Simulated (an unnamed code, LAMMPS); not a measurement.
# Settings and their price: rapidly quenched Si24Mg76 (at. %) (110 atoms)

Density of this cell: 1.82 g/cm³. The cell holds 110 atoms: 26 Si and 84 Mg. Its edges and angles: a = 13.636 Å, b = 13.636 Å, c = 13.636 Å, α = 90.0°, β = 90.0°, γ = 90.0°. 110 atoms (26 Si, 84 Mg) placed at random at 1.75 g/cm³, melted at 2000 K for 10 ps at fixed volume with the MEAM Al-Si-Mg-Cu-Fe potential (Jelinek et al., Phys. Rev. B 85, 245102 (2012)). Quenched from 2000 K to 300 K at 5 K/ps and zero pressure, held 5 ps.

Geometry: as in the input.

Reference run: Kohn-Sham DFT, PBE, PAW (set soft_2), plane waves (unnamed code), cutoff 420 eV, Γ point, methfessel-paxton smearing of 0.15 eV.

| Quantity | Value |
| --- | --- |
| r.m.s. force component | 0.3005 eV/Å |
| pressure | -1.998 GPa |
| spacing of highest filled and lowest empty level | 0.0602 eV |
| SCF cycles | 9 |
| time | 60 s on 4 threads of Arm Neoverse V1, shared host |

Q: Estimate how much each variant changes the results, and its time and memory.
- spin polarised
- k-mesh 2×2×2
- functional BLYP
- functional LDA
- cutoff 500 eV

Differences are against the plane-wave reference (Kohn-Sham DFT, PBE, PAW (set soft_2), plane waves), whose r.m.s. force component is 0.300 eV/Å. Energies are set beside the reference only for runs with its functional, potentials and electron count. The program adds a Pulay correction for the finite basis to its stress, so pressure follows the cutoff otherwise than in a code without one. Times are for 4 threads of Arm Neoverse V1, shared host. The reference's time includes grids, which some other runs skip.

| run | Δ force, r.m.s. (meV/Å) | share of r.m.s. force (%) | Δ energy (meV/atom) | Δ pressure (GPa) | cycles | time | host memory (GiB) |
| --- | --- | --- | --- | --- | --- | --- | --- |
| reference | - | - | - | - | 9 | 60 s | 3.6 |
| spin polarised § | 0.004 | 0.0013 | 0 | 0 | 14 | 97 s | 6.0 |
| k-mesh 2×2×2 | 80.4 | 26.7 | -21.6 | -0.166 | 8 | 11 min | 11 |
| functional BLYP | 54.0 | 18.0 | - | 1.48 | 10 | 61 s | 3.7 |
| functional LDA | 38.2 | 12.7 | - | -2.06 | 9 | 56 s | 3.4 |
| cutoff 500 eV | 0.032 | 0.0107 | -0.157 | -0.0012 | 9 | 73 s | 4.5 |

§ No starting moments were typed, so this run doesn't test for magnetism.

Among the changes of functional, dispersion, potentials or spin set against this reference that can be judged, functional BLYP moves the forces most, by 54 meV/Å r.m.s. (18 %). Left aside here: spin polarised (0.004 meV/Å). Among numerical settings the force difference runs from 0.032 meV/Å (cutoff 500 eV) to 80 meV/Å (k-mesh 2×2×2). The tighter setting k-mesh 2×2×2 moves forces by 27 %, so the reference isn't converged in that respect. 

[Hosts, paths, dates, database ids (printed as entryN), source tags and the programs' standing remarks are cut or masked in the printed files.]
